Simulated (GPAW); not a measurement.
Records of electronic-structure calculations.

```
! title: Dielectric function and optical constants of AlN
! method: DFT, PBE, plane-wave PAW (GPAW data sets), scalar-relativistic, RPA, optical limit (and 2 further levels or steps)
! program: GPAW 26.7.0
! settings of one run: response mesh 12×12×6, line width 0.15 eV, local field cutoff 50 eV, cutoff 500 eV, RPA kernel
! cost: 3 runs, 75 s in all on 1 thread of Intel Xeon Platinum 8488C (Sapphire Rapids), shared host (the runs of this entry)
! notes: The database entry behind the starting cell differs from later determinations by our own check (inner coordinate u about 0.002 short). Excitons and phonon-assisted transitions are missing; PBE gaps are as a rule too small, which pulls the onset down and ε∞ up. Distinct maxima of Im ε, read by a parabola through the highest points, lie at 7.93 eV (8.1), 8.55 eV (6.7), 10.86 eV (4.4) and 12.55 eV (4.5) for E ∥ x.
! electronic dielectric constant ε∞, mean over x, y and z (by symmetry where fewer were run) (RPA): 4.35
! main peak of Im epsilon, first axis: 7.93 eV
CELL_PARAMETERS angstrom
3.11300 0.00000 0.00000
-1.55650 2.69594 0.00000
0.00000 0.00000 4.98100
ATOMIC_POSITIONS crystal
Al 0.66667 0.33333 0.50000
Al 0.33333 0.66667 0.00000
N 0.66667 0.33333 0.88000
N 0.33333 0.66667 0.38000
```

```
! title: How ZnO (zincite) absorbs and reflects light
! method: DFT, PBE, plane-wave PAW (GPAW data sets), scalar-relativistic, RPA, optical limit
! program: GPAW 26.7.0
! settings: response mesh 12×12×6, line width 0.15 eV, local field cutoff 50 eV, cutoff 500 eV, RPA kernel
! cost: 1 run, 16 s in all on 1 thread of Intel Xeon Platinum 8488C (Sapphire Rapids), shared host (the runs of this entry)
! notes: In this version of GPAW the matrix elements of the optical limit are incomplete, which can lower ε − 1 by up to a tenth where first-row anions or d states rule, and shift it by more in d metals. Excitons and phonon-assisted transitions are missing; PBE gaps are as a rule too small, which pulls the onset down and ε∞ up. Distinct maxima of Im ε, read by a parabola through the highest points, lie at 10.58 eV (4.0), 11.94 eV (3.3), 12.67 eV (3.1) and 13.72 eV (3.1) for E ∥ x.
! electronic dielectric constant ε∞, mean over x, y and z (by symmetry where fewer were run) (RPA): 5.51
! main peak of Im epsilon, first axis: 10.6 eV
CELL_PARAMETERS angstrom
3.24931 0.00000 0.00000
-1.62465 2.81398 0.00000
0.00000 0.00000 5.20571
ATOMIC_POSITIONS crystal
Zn 0.66667 0.33333 0.00000
Zn 0.33333 0.66667 0.50000
O 0.33333 0.66667 0.87901
O 0.66667 0.33333 0.37901
```

[Machine, clock and banner lines and Python warnings are left out of the logs.]

[Logs are printed without paths, hosts, clocks, repeated set-up lines and the standing remarks that a program may print on its own settings, such as how far it seeks lower states.]

[Hosts, paths, dates, database ids (printed as entryN), source tags and the programs' standing remarks are cut or masked in the printed files.]
